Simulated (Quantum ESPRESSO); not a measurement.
# B K edge of Be2B (Fm-3m): cell size and cost

How large a supercell does the B K edge of Be2B (Fm-3m) need, and what does it cost? The absorber has 8 Be at 2.02 Å (cubic, site symmetry m-3m).

The runs were made apart and are set side by side; the one with the holes farthest apart serves as the reference. All curves get a further Gaussian of 1.5 eV full width, so that line shapes and meshes matter less.

### Step 1. Cost and result by level

| run | hole distance (Å) | k mesh | core time | raw zero (eV) | zero less the added terms (eV) | r.m.s. from the reference after the best shift (%) |
| --- | --- | --- | --- | --- | --- | --- |
| XSpectra LDA, 18 atoms | 5.7 | 6×6×6 | 29 min | 189.1 | 183.5 | 5 |
| XSpectra LDA, 24 atoms | 6.6 | 6×6×6 | 27 min | 189.0 | 183.4 | - |

Times are from shared hosts. The zero: total-energy differences, less 5.6 eV, the free-atom term for the hole's spin; LDA puts this hole about 2 eV below PBE, itself good to a few eV.

| E (eV) | XSpectra LDA, 18 atoms | XSpectra LDA, 24 atoms |
| --- | --- | --- |
| -2.00 | 0.07 | 0.07 |
| -1.25 | 0.14 | 0.12 |
| -0.50 | 0.30 | 0.26 |
| 0.25 | 0.50 | 0.44 |
| 1.00 | 0.54 | 0.50 |
| 1.75 | 0.43 | 0.41 |
| 2.50 | 0.30 | 0.29 |
| 3.25 | 0.26 | 0.27 |
| 4.00 | 0.40 | 0.41 |
| 4.75 | 0.68 | 0.69 |
| 5.50 | 0.98 | 1.00 |
| 6.25 | 1.11 | 1.18 |
| 7.00 | 1.17 | 1.23 |
| 7.75 | 1.31 | 1.30 |
| 8.50 | 1.50 | 1.40 |
| 9.25 | 1.68 | 1.55 |
| 10.00 | 1.77 | 1.72 |
| 10.75 | 1.75 | 1.79 |
| 11.50 | 1.70 | 1.80 |
| 12.25 | 1.65 | 1.75 |
| 13.00 | 1.54 | 1.59 |
| 13.75 | 1.38 | 1.38 |
| 14.50 | 1.20 | 1.18 |
| 15.25 | 1.01 | 0.99 |
| 16.00 | 0.84 | 0.84 |
| 16.75 | 0.72 | 0.73 |
| 17.50 | 0.63 | 0.64 |
| 18.25 | 0.58 | 0.57 |
| 19.00 | 0.56 | 0.55 |
| 19.75 | 0.52 | 0.52 |
| 20.50 | 0.46 | 0.47 |
| 21.25 | 0.43 | 0.44 |
| 22.00 | 0.44 | 0.45 |
| 22.75 | 0.48 | 0.49 |
| 23.50 | 0.52 | 0.53 |
| 24.25 | 0.54 | 0.55 |
| 25.00 | 0.54 | 0.54 |
| 25.75 | 0.52 | 0.52 |
| 26.50 | 0.49 | 0.49 |
| 27.25 | 0.45 | 0.46 |
| 28.00 | 0.43 | 0.43 |
| 28.75 | 0.42 | 0.41 |
| 29.50 | 0.42 | 0.42 |
| 30.25 | 0.45 | 0.44 |
| 31.00 | 0.49 | 0.49 |
| 31.75 | 0.53 | 0.53 |

### Step 2. Reading

The smallest cell differs from the reference by 5 % r.m.s. after a shift of 0.0 eV, so it already gives the shape. Its highest intensity below 16 eV lies at 10.2 eV against 11.2 eV. Whether the reference itself is converged wasn't tested.

 Lifetime broadening is put in by hand, and intensities beyond about 20 eV depend on it. Some cells keep the holes under 6.5 Å apart, so shapes are probably not fully converged. The structures are entries of the Crystallography Open Database, used as given.

Simulated data, not a measurement (program: Quantum ESPRESSO).

Measured cost of this study's runs, whether or not they are used above (LDA, Be2B), on shared hosts:

| program | run | atoms | k-mesh | cutoff | core hole | hardware | runs | wall time |
| --- | --- | --- | --- | --- | --- | --- | --- | --- |
| Quantum ESPRESSO's pw.x | SCF | 3 | 10×10×10 | 57 Ry | – | 4 MPI ranks of Arm Neoverse V1 | 1 | 3.3 s |
| Quantum ESPRESSO's pw.x | SCF | 24 | 5×5×5 | 57 Ry | – | 4 MPI ranks of Arm Neoverse V1 | 1 | 84 s |
| Quantum ESPRESSO's ld1.x | pseudopotential | 24 | – | – | XCH | 1 thread of Arm Neoverse V1 | 1 | 0.66 s |
| Quantum ESPRESSO's pw.x | SCF | 24 | 5×5×5 | 57 Ry | XCH | 4 MPI ranks of Arm Neoverse V1 | 2 | 80 to 81 s each |
| Quantum ESPRESSO's xspectra.x | absorption spectrum | 24 | 6×6×6 | 57 Ry | XCH | 4 MPI ranks of Arm Neoverse V1 | 1 | 5.4 min |
| Quantum ESPRESSO's pw.x | SCF | 3 | 10×10×10 | 57 Ry | – | 4 MPI ranks of Intel Xeon Platinum 8488C (Sapphire Rapids) | 1 | 3.2 s |
| Quantum ESPRESSO's pw.x | SCF | 18 | 5×5×5 | 57 Ry | – | 4 MPI ranks of Intel Xeon Platinum 8488C (Sapphire Rapids) | 1 | 63 s |
| Quantum ESPRESSO's ld1.x | pseudopotential | 18 | – | – | XCH | 1 thread of Intel Xeon Platinum 8488C (Sapphire Rapids) | 1 | 0.76 s |
| Quantum ESPRESSO's pw.x | SCF | 18 | 5×5×5 | 57 Ry | XCH | 4 MPI ranks of Intel Xeon Platinum 8488C (Sapphire Rapids) | 1 | 69 s |
| Quantum ESPRESSO's xspectra.x | absorption spectrum | 18 | 6×6×6 | 57 Ry | XCH | 4 MPI ranks of Intel Xeon Platinum 8488C (Sapphire Rapids) | 1 | 6.1 min |

Each time is that of one step. Some steps read the files of earlier runs, which need not all be listed here.

[Hosts, paths, dates, database ids (printed as entryN), source tags and the programs' standing remarks are cut or masked in the printed files.]

[This study's Quantum ESPRESSO runs used version 7.5.]
